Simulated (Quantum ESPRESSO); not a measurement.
# Tuning a hybrid functional on GaN, part 3 of 3

Aim: the gap of GaN for a series of mixing parameters, and the slope.

Quantum ESPRESSO 7.5; DFT PBE, scalar-relativistic, plane waves, PseudoDojo norm-conserving pseudopotentials, table sr-pbe-0.4.1-standard (the session's first sound run).

So far. Step 7 (Hybrid run, α = 0.2): At α = 0.2 the gap is 2.875 eV, +222 meV from α = 0.15.

The database entry behind the starting cell differs from later determinations by our own check (about 0.3 % short, ideal inner coordinate), so it need not match the best structure at ambient conditions.

## Step 8: Hybrid run, α = 0.25

Level of this step: DFT HSE-type hybrid, scalar-relativistic, plane waves, PseudoDojo norm-conserving pseudopotentials, table sr-pbe-0.4.1-standard (Quantum ESPRESSO).

Against step 7, at the same geometry, the exact exchange changes.

scf.in reads:

```
 &control
    calculation='scf',
    prefix='x',
    outdir='./tmp',
    pseudo_dir='./pseudo',
    tprnfor=.false.,
    tstress=.false.,
 /
 &system
    ibrav=0,
    nat=4,
    ntyp=2,
    ecutwfc=84.0,
    input_dft='hse',
    occupations='fixed',
    nbnd=20,
    nqx1=3,
    nqx2=3,
    nqx3=2,
    ecutfock=126,
    exx_fraction=0.25,
 /
 &electrons
    conv_thr=1.0d-08,
    mixing_beta=0.7,
    electron_maxstep=100,
 /
ATOMIC_SPECIES
 Ga     69.7230  Ga.upf
 N      14.0070  N.upf
CELL_PARAMETERS angstrom
     3.180000000    0.000000000    0.000000000
    -1.590000000    2.753961000    0.000000000
     0.000000000    0.000000000    5.166000000
ATOMIC_POSITIONS crystal
 Ga     0.333333000   0.666667000   0.000000000
 Ga     0.666667000   0.333333000   0.500000000
 N      0.333333000   0.666667000   0.375000000
 N      0.666667000   0.333333000   0.875000000
K_POINTS automatic
 6 6 4 0 0 0
```

Started as:

```
> OMP_NUM_THREADS=1 mpirun -n 4 pw.x -nk 4 -in scf.in > scf.out
```

Output:

```text
[banner, memory and clock lines left out]
Program PWSCF v.7.5

     IMPORTANT: XC functional enforced from input :
     Exchange-correlation= HSE
                           (   1   4  12   4   0   0   0)
     EXX-fraction              =        0.25
     Any further DFT definition will be discarded
     Please, verify this is what you really want

     EXX fraction changed:   0.25
     Message from routine setup :
     BEWARE: nonlinear core correction is not consistent with hybrid XC
[...]
estimated scf accuracy    <          1.2E-09 Ry

     convergence has been achieved in   1 iterations

     Using ACE for calculation of exact exchange
     ACE projected onto    20 (nbndproj) and applied to    20 (nbnd) bands

!!   total energy              =    -334.52867582 Ry
     Harris-Foulkes estimate   =    -334.52867582 Ry
     est. exchange err (dexx)  =          1.3E-09 Ry
     - averaged Fock potential =      16.17782742 Ry
     + Fock energy (ACE)       =      -8.08891041 Ry

     EXX self-consistency reached

     XML data file, charge density, pseudopotentials, collected wavefunctions
```

Wall time 88 s (4 MPI ranks of Intel Xeon 6975P-C (Granite Rapids), shared host); peak memory 0.99 GiB.

At α = 0.25 the gap is 3.100 eV, +226 meV from α = 0.2.

## Step 9: Hybrid run, α = 0.3

The geometry of step 8 again, with the exact exchange changed.

Changes to scf.in since step 8:

```diff
@@ -20,3 +20,3 @@
     ecutfock=126,
-    exx_fraction=0.25,
+    exx_fraction=0.3,
  /
```

Output:

```text
[banner, memory and clock lines left out]
Program PWSCF v.7.5

     IMPORTANT: XC functional enforced from input :
     Exchange-correlation= HSE
                           (   1   4  12   4   0   0   0)
     EXX-fraction              =        0.25
     Any further DFT definition will be discarded
     Please, verify this is what you really want

     EXX fraction changed:   0.30
     Message from routine setup :
     BEWARE: nonlinear core correction is not consistent with hybrid XC
[...]
estimated scf accuracy    <          5.5E-09 Ry

     convergence has been achieved in   1 iterations

     Using ACE for calculation of exact exchange
     ACE projected onto    20 (nbndproj) and applied to    20 (nbnd) bands

!!   total energy              =    -331.93933941 Ry
     Harris-Foulkes estimate   =    -331.93933942 Ry
     est. exchange err (dexx)  =          6.5E-09 Ry
     - averaged Fock potential =      19.38835365 Ry
     + Fock energy (ACE)       =      -9.69416705 Ry

     EXX self-consistency reached

     XML data file, charge density, pseudopotentials, collected wavefunctions
```

Elapsed: 87 s, on 4 MPI ranks; peak memory 0.99 GiB.

At α = 0.3 the gap is 3.329 eV, +228 meV from α = 0.25.

## Step 10: Hybrid run, α = 0.35

The geometry of step 9 again, with the exact exchange changed.

Changes to scf.in since step 9:

```diff
@@ -20,3 +20,3 @@
     ecutfock=126,
-    exx_fraction=0.3,
+    exx_fraction=0.35,
  /
```

Output:

```text
[banner, memory and clock lines left out]
Program PWSCF v.7.5

     IMPORTANT: XC functional enforced from input :
     Exchange-correlation= HSE
                           (   1   4  12   4   0   0   0)
     EXX-fraction              =        0.25
     Any further DFT definition will be discarded
     Please, verify this is what you really want

     EXX fraction changed:   0.35
     Message from routine setup :
     BEWARE: nonlinear core correction is not consistent with hybrid XC
[...]
estimated scf accuracy    <          9.8E-09 Ry

     convergence has been achieved in   1 iterations

     Using ACE for calculation of exact exchange
     ACE projected onto    20 (nbndproj) and applied to    20 (nbnd) bands

!!   total energy              =    -329.35293959 Ry
     Harris-Foulkes estimate   =    -329.35293960 Ry
     est. exchange err (dexx)  =          3.2E-09 Ry
     - averaged Fock potential =      22.59030422 Ry
     + Fock energy (ACE)       =     -11.29513365 Ry

     EXX self-consistency reached

     XML data file, charge density, pseudopotentials, collected wavefunctions
```

The job ended after 1.7 min (4 MPI ranks; peak memory 0.98 GiB; 6.9 min of CPU time).

At α = 0.35 the gap is 3.560 eV, +231 meV from α = 0.3.

## Step 11: Hybrid run, α = 0.4

The geometry of step 10 again, with the exact exchange changed.

Changes to scf.in since step 10:

```diff
@@ -20,3 +20,3 @@
     ecutfock=126,
-    exx_fraction=0.35,
+    exx_fraction=0.4,
  /
```

Output:

```text
[banner, memory and clock lines left out]
Program PWSCF v.7.5

     IMPORTANT: XC functional enforced from input :
     Exchange-correlation= HSE
                           (   1   4  12   4   0   0   0)
     EXX-fraction              =        0.25
     Any further DFT definition will be discarded
     Please, verify this is what you really want

     EXX fraction changed:   0.40
     Message from routine setup :
     BEWARE: nonlinear core correction is not consistent with hybrid XC
[...]
estimated scf accuracy    <          4.5E-09 Ry

     convergence has been achieved in   1 iterations

     Using ACE for calculation of exact exchange
     ACE projected onto    20 (nbndproj) and applied to    20 (nbnd) bands

!!   total energy              =    -326.76948181 Ry
     Harris-Foulkes estimate   =    -326.76948181 Ry
     est. exchange err (dexx)  =          8.0E-09 Ry
     - averaged Fock potential =      25.78356742 Ry
     + Fock energy (ACE)       =     -12.89177247 Ry

     EXX self-consistency reached

     XML data file, charge density, pseudopotentials, collected wavefunctions
```

The job ended after 99 s (4 MPI ranks; peak memory 0.99 GiB).

At α = 0.4 the gap is 3.794 eV, +234 meV from α = 0.35.

## Step 12: Hybrid run, α = 0.45

Against step 11, at the same geometry, the exact exchange changes.

Changes to scf.in since step 11:

```diff
@@ -20,3 +20,3 @@
     ecutfock=126,
-    exx_fraction=0.4,
+    exx_fraction=0.45,
  /
```

Output:

```text
[banner, memory and clock lines left out]
Program PWSCF v.7.5

     IMPORTANT: XC functional enforced from input :
     Exchange-correlation= HSE
                           (   1   4  12   4   0   0   0)
     EXX-fraction              =        0.25
     Any further DFT definition will be discarded
     Please, verify this is what you really want

     EXX fraction changed:   0.45
     Message from routine setup :
     BEWARE: nonlinear core correction is not consistent with hybrid XC
[...]
estimated scf accuracy    <          8.5E-09 Ry

     convergence has been achieved in   1 iterations

     Using ACE for calculation of exact exchange
     ACE projected onto    20 (nbndproj) and applied to    20 (nbnd) bands

!!   total energy              =    -324.18897239 Ry
     Harris-Foulkes estimate   =    -324.18897240 Ry
     est. exchange err (dexx)  =          4.0E-09 Ry
     - averaged Fock potential =      28.96806124 Ry
     + Fock energy (ACE)       =     -14.48400936 Ry

     EXX self-consistency reached

     XML data file, charge density, pseudopotentials, collected wavefunctions
```

Elapsed: 1.9 min, on 4 MPI ranks; peak memory 0.98 GiB; 7.6 min of CPU time.

At α = 0.45 the gap is 4.030 eV, +236 meV from α = 0.4.

## Step 13: Results

```
α = 0.01 : gap 2.048 eV
α = 0.05 : gap 2.218 eV
α = 0.1  : gap 2.434 eV
α = 0.15 : gap 2.652 eV
α = 0.2  : gap 2.875 eV
α = 0.25 : gap 3.100 eV
α = 0.3  : gap 3.329 eV
α = 0.35 : gap 3.560 eV
α = 0.4  : gap 3.794 eV
α = 0.45 : gap 4.030 eV
```

In words: The gap grows almost linearly with the share α of exact exchange: E_g = 1.99 eV + 4.51 eV · α, with a largest miss of 17 meV. The exchange is screened beyond 1/ω with ω = 0.106 per bohr, so only its short-range part is mixed in. The gap is read on the 6×6×4 mesh, with exchange summed on 3×3×2 points; an extremum off the mesh would lower it, and a coarse exchange sum shifts gap and slope. Total energies of these runs are not comparable with the semilocal one. The pseudopotentials and their core corrections were made with PBE. Spin–orbit coupling is left out.

[Launcher and loader lines and one remark on files are left out of these logs.]

[Logs are printed without paths, hosts, clocks, repeated set-up lines and the standing remarks that a program may print on its own settings, such as how far it seeks lower states.]

[Hosts, paths, dates, database ids (printed as entryN), source tags and the programs' standing remarks are cut or masked in the printed files.]
